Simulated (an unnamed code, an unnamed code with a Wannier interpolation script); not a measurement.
# G0W0 band structure of MgF2 (Sellaite), part 2 of 2

Aim: the G0W0 bands of MgF2 (Sellaite) along the symmetry lines, with the gap off the mesh.

unnamed code; PBE, Wannier functions and G0W0, plane waves, PAW. Known limits of the many-body steps: not at the basis limit.

So far. Step 2 (PBE bands): The gap is direct, at Γ. Step 3 (Wannier functions (F:2p Mg:3s) on 8×8×12): Near the gap the model misses directly solved bands by 2.3 meV r.m.s. and by 45 meV at most in the window tested. This tests the starting bands, not the corrections carried with them.

### 4. G0W0 at every point of the mesh: 4×4×6 mesh, 272 empty bands, screening to 150 eV

G0W0 replaces the xc potential by the self-energy, built once from these orbitals. Only a window of levels is corrected, while the sums run over the empty bands that the input names.

This step: G0W0 on PBE, plane waves, PAW.

input.yaml

```yaml
crystal:
  lattice:
    - [4.625, 0.0, 0.0]
    - [0.0, 4.625, 0.0]
    - [0.0, 0.0, 3.052]
  atoms:
    - { symbol: Mg, position: [0.0, 0.0, 0.0] }
    - { symbol: Mg, position: [0.5, 0.5, 0.5] }
    - { symbol: F, position: [0.303, 0.303, 0.0] }
    - { symbol: F, position: [0.197, 0.803, 0.5] }
    - { symbol: F, position: [0.697, 0.697, 0.0] }
    - { symbol: F, position: [0.803, 0.197, 0.5] }
kpoints:
  mp_grid: { grid: [4, 4, 6] }
hamiltonian:
  xc: pbe
scf:
  occupations: { method: fixed }
gw:
  n_empty_bands: 272
  ecut_chi: 150.0
  qp_bands: [v12, c2]
  screening: { model: contour_deformation }
```

Run with:

```bash
$ dft run input.yaml --threads 3 --pin off --max-ram 92160MiB --backend cuda --events-out ev --progress --plain --runs-dir out --devices 1 --max-vram 13GiB
```

Numbers of over 12 decimals in the logs are rounded to 6 here.

The log of the run:

```text
GPUs: using 1 of 1 available (devices: 1).
[...]
GPU FFT provider: cuFFT
GPU libraries: cuBLAS 13.8.2, cuFFT 12.4.0, cuSOLVER 12.3.4
Crystal: 6 atoms, lattice volume = 65.284 Å³
Basis set: ecut = 420 eV, 1259 PW (Γ)
Bands: 30, of which v1, the nominal top of the filled ones, is band 24 counted from 1 (23 counted from 0)
Symmetry: 16 space group operations
[...]
k-points: 24 of 96
[...]
GPU buffer pool allocated for 24576 grid points (all kernels)
[...]
SCF iter   1: F=—  HF=-7091.069828 eV  |F-HF|=—  |Δ(HF+E_count)|=         —  Δρ=6.77e-4  dr2=1.87e-4  ethr=1.77e-3  ⟨swp⟩=4.0  Hψ=2965  notcnv=0  defer=83
[...]
SCF iter   6: F=-7091.070335 eV  HF=-7091.070335 eV  |F-HF|=1.42e-9  |Δ(HF+E_count)|=   1.90e-7  Δρ=2.62e-6  dr2=2.54e-9  ethr=1.03e-10  ⟨swp⟩=6.0  Hψ=2846  notcnv=0
SCF 1 converged in 6 iterations: F = -7091.070335 eV  dr2 = 2.54e-9
[...]
G₀W₀ screening: q 1/24
[... further progress lines ...]
SCF converged after 6 iterations
Free energy (F): -7091.070335 eV
[...]
Internal energy: -7091.070335 eV  (E = F + TS)
E sigma→0 (E₀):  -7091.070335 eV
Fermi energy:    2.439549 eV
[...]
--- Band table (eV; the first three rows and the last of 24) ---
  k-point 0: bands = [... 20 lower, 1.7170, 2.1202, 2.1202, 2.4395, 9.5742, 14.7310, 14.7310, 16.2111, ... 2 higher]
  k-point 1: bands = [... 20 lower, 1.2334, 2.0289, 2.0289, 2.3048, 10.3702, 15.3341, 15.3341, 16.5084, ... 2 higher]
  k-point 2: bands = [... 20 lower, 0.8512, 1.7869, 1.7869, 1.9039, 12.1960, 16.0854, 16.6421, 16.6421, ... 2 higher]
  k-point 23: bands = [... 20 lower, 1.8323, 1.8323, 1.9617, 1.9617, 15.7851, 15.7851, 15.7922, 15.7922, ... 2 higher]
--- G₀W₀: contour deformation, 6 samples at zero and on the imaginary axis and 3 off it, 96 q-points, 272 empty bands' worth ---
  eigenvalues of the whole cell's RPA ε∞ on this k-mesh (on a slab, of 1 + 4πα/V) = 1.9320, 1.9320, 1.9643; static W/v taken at q = 0 is 0.514710
  `?` marks the rows in doubt; gw_qp.tsv's column doubts and the gw_qp event give each row's grounds
    ik  band        ε_KS         Σx   Σc(E_QP)       V_xc       Z   E_QP_lin       E_QP  E_QP is
     0    13     -1.6175   -28.4129     5.1569   -20.0889  0.8108    -4.8984    -4.7845  root ?
     0    14     -0.0523   -28.3305     5.2614   -19.9251  0.8126    -3.3024    -3.1964  root ?
     0    15      0.3629   -30.2029     5.1887   -22.0246  0.8162    -2.7108    -2.6267  root
     0    16      0.3629   -30.2029     5.1887   -22.0246  0.8162    -2.7108    -2.6267  root
     0    17      0.5502   -30.7082     5.1769   -22.5926  0.8168    -2.4664    -2.3885  root
     0    18      0.5775   -30.8870     5.1363   -22.8803  0.8178    -2.3646    -2.2928  root
     0    19      1.2215   -31.4030     5.1598   -23.4315  0.8180    -1.6573    -1.5903  root
     0    20      1.2215   -31.4030     5.1598   -23.4315  0.8180    -1.6573    -1.5903  root
     0    21      1.7170   -32.0390     5.1094   -24.2308  0.8198    -1.0396    -0.9818  root
     0    22      2.1202   -32.2763     5.2262   -24.3674  0.8185    -0.6202    -0.5625  root
     0    23      2.1202   -32.2763     5.2262   -24.3674  0.8185    -0.6202    -0.5625  root
     0    24      2.4395   -32.4744     5.3524   -24.4210  0.8167    -0.3212    -0.2614  root
     0    25      9.5742    -7.4917    -3.1327   -12.1034  0.8940    11.0614    11.0532  root
     0    26     14.7310    -5.7051    -3.4970   -10.8392  0.8889    16.3813    16.3682  root
     1    13     -1.4454   -28.6046     5.1494   -20.3054  0.8117    -4.7051    -4.5953  root ?
     1    14      0.1322   -28.5920     5.2616   -20.2129  0.8132    -3.0875    -2.9854  root ?
     1    15      0.3036   -30.1643     5.1373   -22.0474  0.8168    -2.7581    -2.6760  root
     1    16      0.4424   -30.2413     5.1751   -22.0938  0.8165    -2.6121    -2.5300  root
[...]
2    13     -1.0125   -29.0561     5.1322   -20.8183  0.8135    -4.2190    -4.1181  root ?
[...]
4    13     -1.3932   -28.6210     5.1458   -20.3296  0.8119    -4.6478    -4.5388  root ?
[...]
5    13     -1.2402   -28.8032     5.1381   -20.5368  0.8126    -4.4739    -4.3685  root ?
[...]
8    13     -0.8650   -29.0631     5.1468   -20.8147  0.8137    -4.0668    -3.9666  root ?
     8    14     -0.8650   -29.0631     5.1468   -20.8147  0.8137    -4.0668    -3.9666  root ?
[...]
11    13     -0.7241   -28.3959     5.0673   -20.2040  0.8147    -3.9510    -3.8487  root ?
    11    14     -0.7241   -28.3959     5.0673   -20.2040  0.8147    -3.9510    -3.8487  root ?
[...]
12    13     -1.2030   -28.7962     5.1295   -20.5448  0.8129    -4.4293    -4.3248  root ?
[...]
13    13     -1.0998   -28.9189     5.1248   -20.6839  0.8134    -4.3123    -4.2101  root ?
[...]
14    13     -0.9833   -28.8733     5.1146   -20.6456  0.8138    -4.1979    -4.0963  root ?
[...]
22    16     -0.3564   -28.5625     5.1483   -20.2945  0.8144    -3.5773    -3.4761  root ?
[...]
23    13     -1.2993   -28.4166     5.1321   -20.1169  0.8125    -4.5773    -4.4668  root ?
    23    14     -1.2993   -28.4166     5.1321   -20.1169  0.8125    -4.5773    -4.4668  root ?
    23    15     -0.5718   -28.3517     5.1564   -20.0423  0.8138    -3.8307    -3.7247  root ?
    23    16     -0.5718   -28.3517     5.1564   -20.0423  0.8138    -3.8307    -3.7247  root ?
[...]
23    22      1.8323   -31.7488     5.3812   -23.5524  0.8151    -1.0523    -0.9830  root
    23    23      1.9617   -31.9679     5.2692   -23.9432  0.8174    -0.8570    -0.7938  root
    23    24      1.9617   -31.9679     5.2692   -23.9432  0.8174    -0.8570    -0.7938  root
    23    25     15.7851    -7.2288    -3.7987   -13.0602  0.8857    17.8392    17.8177  root
    23    26     15.7851    -7.2288    -3.7987   -13.0602  0.8857    17.8392    17.8177  root
```

Wall time 22 s (1 × NVIDIA H100 80GB HBM3 (shared by 6 runs) with 3 threads of AMD EPYC 7R13 (Zen 3), shared host); peak memory 1.3 GiB.

This step gave:

```yaml
bands_summed: 296
rpa_eps_infinity_on_this_mesh_eigenvalues: 1.932, 1.932, 1.964
plane_waves_in_the_screening_matrix: 267
q_points_in_the_mesh: 96
g0w0_gap_on_the_mesh: 11.31 eV
k_of_the_valence_top: 0, 0, 0
k_of_the_conduction_bottom: 0, 0, 0
starting_gap_on_the_mesh: 7.135 eV
z_at_the_valence_top: 0.8167
z_at_the_conduction_bottom: 0.8940
least_direct_g0w0_gap_on_the_computed_points: 11.31 eV
```

The gap on the mesh goes from 7.13 eV to 11.31 eV, a correction of +4.18 eV. Between the two edge states, bare exchange in place of the xc potential would open the gap by 12.67 eV, and correlation takes back 8.49 eV.

### 5. Interpolating the corrections

A script adds the corrections, carried to the Wannier functions and back, to the PBE levels, along the path and on a 13×13×18 mesh.

| Property | Result |
| --- | --- |
| G0W0 gap over the zone | 11.31 eV |
| valence top at | Γ |
| conduction bottom at | Γ |
| starting gap over the zone | 7.135 eV |
| least direct G0W0 gap | 11.31 eV |
| G0W0 gap on the mesh | 11.31 eV |
| valence width, start | 4.057 eV |
| valence width, G0W0 | 4.523 eV |
| gap by a rigid shift | 11.31 eV |

Levels solved directly plus the interpolated quasiparticle correction. Limits: finite bands, cutoff and mesh. The quasiparticle bands at the labelled points (eV, zero at the valence-band top of each set):

```
    point  band 21  band 22  band 23  band 24  band 25
        Γ    -0.72    -0.30    -0.30     0.00    11.31
  halfway    -0.90    -0.81    -0.36    -0.17    12.15
        X    -1.03    -1.03    -0.42    -0.42    13.99
  halfway    -1.14    -1.14    -0.59    -0.59    14.51
        M    -1.03    -1.03    -0.92    -0.92    15.78
  halfway    -1.21    -0.91    -0.53    -0.31    12.87
        Γ    -0.72    -0.30    -0.30     0.00    11.31
  halfway    -1.78    -0.56    -0.56    -0.37    13.14
        Z    -1.38    -1.38    -1.00    -1.00    16.44
  halfway    -1.11    -1.11    -0.89    -0.89    16.75
        R    -0.82    -0.82    -0.78    -0.78    17.38
  halfway    -0.83    -0.83    -0.65    -0.65    17.55
        A    -0.72    -0.72    -0.53    -0.53    17.99
  halfway    -1.04    -0.88    -0.82    -0.81    16.95
        Z    -1.38    -1.38    -1.00    -1.00    16.44
jump to X    -1.03    -1.03    -0.42    -0.42    13.99
  halfway    -1.00    -1.00    -0.55    -0.55    15.22
        R    -0.82    -0.82    -0.78    -0.78    17.38
jump to M    -1.03    -1.03    -0.92    -0.92    15.78
  halfway    -0.82    -0.82    -0.69    -0.69    16.71
        A    -0.72    -0.72    -0.53    -0.53    17.99
```

The same for PBE:

| point | band 21 | band 22 | band 23 | band 24 | band 25 |
| --- | --- | --- | --- | --- | --- |
| Γ | -0.72 | -0.32 | -0.32 | 0.00 | 7.13 |
| X | -0.97 | -0.97 | -0.38 | -0.38 | 9.54 |
| M | -0.94 | -0.94 | -0.77 | -0.77 | 11.25 |
| Γ | -0.72 | -0.32 | -0.32 | 0.00 | 7.13 |
| Z | -1.15 | -1.15 | -0.85 | -0.85 | 11.87 |
| R | -0.73 | -0.73 | -0.66 | -0.66 | 12.78 |
| A | -0.61 | -0.61 | -0.48 | -0.48 | 13.35 |
| Z | -1.15 | -1.15 | -0.85 | -0.85 | 11.87 |
| X | -0.97 | -0.97 | -0.38 | -0.38 | 9.54 |
| R | -0.73 | -0.73 | -0.66 | -0.66 | 12.78 |
| M | -0.94 | -0.94 | -0.77 | -0.77 | 11.25 |
| A | -0.61 | -0.61 | -0.48 | -0.48 | 13.35 |

The density of states has structure finer than the step of the table below, so its rows give means over 0.5 eV, whole bins alone (the curve runs from -6 to 13.7 eV). Peaks (eV: height): G0W0 -1.40: 11.4, -0.70: 10.5; PBE -1.30: 12.8, -0.60: 11.9.

Wannier model on a dense mesh, Gaussian width 0.15 eV. Limits: finite bands, cutoff and mesh. The density of states by energy, zero at the valence-band top of each set; means over each step; values in states/eV/cell:

```csv
energy (eV),G0W0,PBE
-5.0,6.5e-4,0
-4.5,0.305,0.00160
-4.0,2.73,0.448
-3.5,4.25,3.52
-3.0,4.69,4.57
-2.5,4.98,5.25
-2.0,5.83,6.30
-1.5,9.53,9.63
-1.0,7.77,8.56
-0.5,7.29,8.87
0.0,0.620,0.856
0.5,6.4e-4,8.5e-4
1.0,0,0
1.5,0,0
2.0,0,0
2.5,0,0
3.0,0,0
3.5,0,0
4.0,0,0
4.5,0,0
5.0,0,0
5.5,0,0
6.0,0,0
6.5,0,0
7.0,0,0.0135
7.5,0,0.114
8.0,0,0.204
8.5,0,0.296
9.0,0,0.395
9.5,0,0.459
10.0,0,0.501
10.5,0,0.523
11.0,0.00151,0.656
11.5,0.0596,0.753
12.0,0.143,0.757
12.5,0.209,0.853
13.0,0.297,1.02
```

Corrections by starting level (eV, on the run's own energy scale, so only their differences matter):

| start | correction |
| --- | --- |
| -3.33 | −3.09 |
| -2.92 | −3.06 |
| -2.40 | −2.98 |
| -2.10 | −3.01 |
| -1.89 | −2.94 |
| -1.59 | −2.88 |
| -1.41 | −2.82 |
| -1.32 | −2.83 |
| -1.18 | −2.80 |
| -0.87 | −2.87 |
| -0.72 | −2.70 |
| -0.57 | −2.78 |
| -0.42 | −2.76 |
| -0.22 | −2.74 |
| 7.88 | +1.57 |
| 9.54 | +1.75 |
| 11.73 | +1.91 |
| 13.35 | +2.03 |

### 6. HSE06 bands, for comparison

This step: DFT, HSE06, plane waves, PAW.

input.yaml: that of step 4 with these lines changed.

```diff
@@ -14,10 +14,18 @@
   mp_grid: { grid: [4, 4, 6] }
+  band_path:
+    path:
+      - [[0.0, 0.0, 0.0], [0.0, 0.5, 0.0], [0.5, 0.5, 0.0], [0.0, 0.0, 0.0], [0.0, 0.0, 0.5], [0.0, 0.5, 0.5], [0.5, 0.5, 0.5], [0.0, 0.0, 0.5]]
+      - [[0.0, 0.5, 0.0], [0.0, 0.5, 0.5]]
+      - [[0.5, 0.5, 0.0], [0.5, 0.5, 0.5]]
+    npoints: 10
 hamiltonian:
-  xc: pbe
+  xc: hse06
 scf:
   occupations: { method: fixed }
-gw:
-  n_empty_bands: 272
-  ecut_chi: 150.0
-  qp_bands: [v12, c2]
-  screening: { model: contour_deformation }
+  n_extra_bands: 6
+output:
+  eigenvalues: true
+  write_density: true
+  write_potential: true
+  elf: true
+  volumetric_format: npy
```

The log of the run:

```text
[...]
GPUs: using 1 of 1 available (devices: 1).
[...]
davidson cushion auto → on  (no smearing: the cushion is to keep the highest requested band from converging to the state above it; pin scf.eigensolver.cushion to override)
[...]
GPU FFT provider: cuFFT
GPU libraries: cuBLAS 13.8.2, cuFFT 12.4.0, cuSOLVER 12.3.4
Crystal: 6 atoms, lattice volume = 65.284 Å³
Basis set: ecut = 420 eV, 1259 PW (Γ)
Bands: 30, of which v1, the nominal top of the filled ones, is band 24 counted from 1 (23 counted from 0)
Symmetry: 16 space group operations
[...]
k-points: 24 of 96
[...]
GPU buffer pool allocated for 24576 grid points (all kernels)
[...]
SCF iter   1: F=—  HF=-7091.073180 eV  |F-HF|=—  |Δ(HF+E_count)|=         —  Δρ=7.36e-4  dr2=1.99e-4  ethr=1.77e-3  ⟨swp⟩=2.0  Hψ=4869  notcnv=0
[...]
SCF iter   2: F=-7091.073722 eV  HF=-7091.073583 eV  |F-HF|=1.39e-4  |Δ(HF+E_count)|=   4.02e-4  Δρ=3.39e-4  dr2=3.84e-5  ethr=4.15e-7  ⟨swp⟩=5.2  Hψ=2225  notcnv=0  defer=5
SCF 1 stopped early in 2 iterations: F = -7091.073722 eV  dr2 = 3.84e-5
[...]
GPU FFT provider: cuFFT
GPU libraries: cuBLAS 13.8.2, cuFFT 12.4.0, cuSOLVER 12.3.4
[...]
GPU buffer pool allocated for 24576 grid points (all kernels)
[...]
GPU libraries: cuBLAS 13.8.2, cuFFT 12.4.0, cuSOLVER 12.3.4
GPU buffer pool allocated for 24576 grid points (all kernels)
[...]
Frozen-core exchange: fock
SCF iter   1: F=—  HF=-7091.296149 eV  |F-HF|=—  |Δ(HF+E_count)|=         —  Δρ=6.82e-5  dr2=3.11e-6  ethr=9.39e-7  ⟨swp⟩=2.6  Hψ=1620  notcnv=0
[...]
SCF iter   3: F=-7091.296148 eV  HF=-7091.296149 eV  |F-HF|=4.08e-8  |Δ(HF+E_count)|=   5.02e-7  Δρ=1.25e-5  dr2=4.07e-8  ethr=3.24e-10  ⟨swp⟩=4.1  Hψ=2290  notcnv=0  defer=4
SCF 3 converged in 3 iterations: F = -7091.296148 eV  dr2 = 4.07e-8
hybrid outer 2: dexx = +4.671e-7 eV, tail = 1.45e-7 eV, Δε = 2.40e-3 eV (about 1.89e-4 eV left of the loop's levels)
the search or the solves at the SCF's close seem to have found levels that the self-consistency loop had missed (the run counts 1). By its estimate they hold under 1e-12 electrons; where the run keeps them, the occupations were computed again with them
[...]
hybrid SCF converged: 2 outer / 10 inner (+2 warm-up), last move |dexx| = 4.67e-7 eV, tail = 1.45e-7 eV
Stability not checked: this state was not tested for a lower state beside it, because the functional holds exact exchange (a hybrid, or Hartree-Fock), whose exchange loop this test does not read (fock_operator; see scf.lower_state_search)
Free energy (F): -7091.296149 eV
Frozen-core exchange: fock
[...]
Internal energy: -7091.296149 eV  (E = F + TS)
E sigma→0 (E₀):  -7091.296149 eV
Fermi energy:    0.655838 eV
[...]
--- Band table (eV; the first three rows and the last of 24) ---
  k-point 0: bands = [... 20 lower, -0.0219, 0.3637, 0.3637, 0.6558, 10.1017, 15.3599, 15.3599, 16.8397, ... 2 higher]
  k-point 1: bands = [... 20 lower, -0.5034, 0.2641, 0.2641, 0.5146, 10.9088, 15.9897, 15.9897, 17.1745, ... 2 higher]
  k-point 2: bands = [... 20 lower, -0.9368, -0.0026, -0.0026, 0.0967, 12.7965, 16.7998, 17.3521, 17.3521, ... 2 higher]
  k-point 23: bands = [... 20 lower, 0.0120, 0.0120, 0.1811, 0.1811, 16.3582, 16.3582, 16.5706, 16.5706, ... 2 higher]
```

Run time: 54 s. Hardware: 1 × NVIDIA H100 80GB HBM3 (shared by 6 runs) with 3 threads; peak memory 1.4 GiB.

This step gave:

```yaml
filled_bands: 24
gap: 9.446 eV
valence_top_at: Γ
conduction_bottom_at: Γ
least_direct_gap: 9.446 eV
```

The gap stands +2.31 eV against PBE.

### 7. Outcome

```json
{
 "PBE gap": "7.13 eV",
 "G0W0 gap over the zone": "11.31 eV, direct",
 "least direct G0W0 gap, in the model": "11.31 eV",
 "GW settings": "4×4×6 mesh, 272 empty bands, screening to 150 eV",
 "known limits": "not at the basis limit"
}
```

In words: The Wannier model follows the PBE bands to 2 meV r.m.s. near the gap. The G0W0 gap over the zone is 11.31 eV, direct, from Γ to Γ; on the mesh alone it is 11.31 eV, nearly the same. The valence width in the model goes from 4.06 eV to 4.52 eV. HSE06 gives a gap of 9.45 eV on the same path. Bands and cutoff are finite, so the gap is not at the basis limit. The miss can reach some tenths of an eV and take either sign; the mesh is an error of its own. Above the frozen window of the model the interpolated levels need not meet the computed ones, even at points of the mesh.

[Paths, hosts, dates, memory and timing lines, banners, echoed tables and standing remarks are left out of the program output.]

[Logs are printed without paths, hosts, clocks, repeated set-up lines and the standing remarks that a program may print on its own settings, such as how far it seeks lower states.]

[Runs of the session that timed out or met a known fault of the program may be left out.]

[Hosts, paths, dates, database ids (printed as entryN), source tags and the programs' standing remarks are cut or masked in the printed files.]
